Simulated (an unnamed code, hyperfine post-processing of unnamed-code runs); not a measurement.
# From spin density to shift: 31P in LiMnP2O7

A spin-polarised calculation (DFT, PBEsol+U, plane-wave PAW, default files (PAW set soft_2), collinear spin, scalar-relativistic; the unnamed code) with all Mn moments parallel (S = 2 each) puts a spin density ρ↑ − ρ↓ of 0.222 e/Å³, counted along the moments, at one P nucleus (2 Mn through links of 128 to 135° (2)). Take g = 2, spin-only moments and Θ = 0 K (a pure Curie law); γ/2π of 31P is 17.2515 MHz/T.

**Task.** Find the contact field, the hyperfine constant and the contact shift at 298 K and 380 K, supposing that the crystal is a paramagnet with these local moments at both.

1. A spin density ρ_s carries a moment density μB ρ_s, and the contact field is B_c = (2μ₀/3) μB ρ_s. For 1 e/Å³ that is 7.769 T, so B_c = 1.725 T.

2. With H = A S·I summed over the ions, A = γB_c/(2πS) = 17.2515 × 1.725 / 2 = 14.9 MHz.

3. In a field B0 the paramagnet reaches only a fraction of saturation, M/M_sat = g μB (S + 1) B0 / [3 k_B (T − Θ)]. At 298 K this is 4.5081e-03 per tesla, or 4.24 % at 9.4 T.

4. The shift is that fraction of B_c over B0, so B0 drops out: δ = 1.725 × 4.5081e-03 × 10⁶ = 7780 ppm at 298 K.

5. At 380 K it scales by (298 − Θ)/(380 − Θ) = 0.784, to 6100 ppm.

6. The sign says that the spin at the nucleus is parallel to the Mn moments, as where half-filled orbitals delocalise onto the site. Over this level and the 2 others of the session's ladder with the same moment and an open gap (any hybrids aside), the field runs from 1.69 to 1.85 T. Orbital and pseudocontact parts are not included.

Run time: 51 s on 4 threads of Intel Xeon Platinum 8488C (Sapphire Rapids), shared host (unnamed code, SCF and fields at the nuclei, PBEsol+U, spin-polarised, LiMnP2O7, 22 atoms, k-mesh 4×4×4, cutoff 420 eV).

[Hosts, paths, dates, database ids (printed as entryN), source tags and the programs' standing remarks are cut or masked in the printed files.]
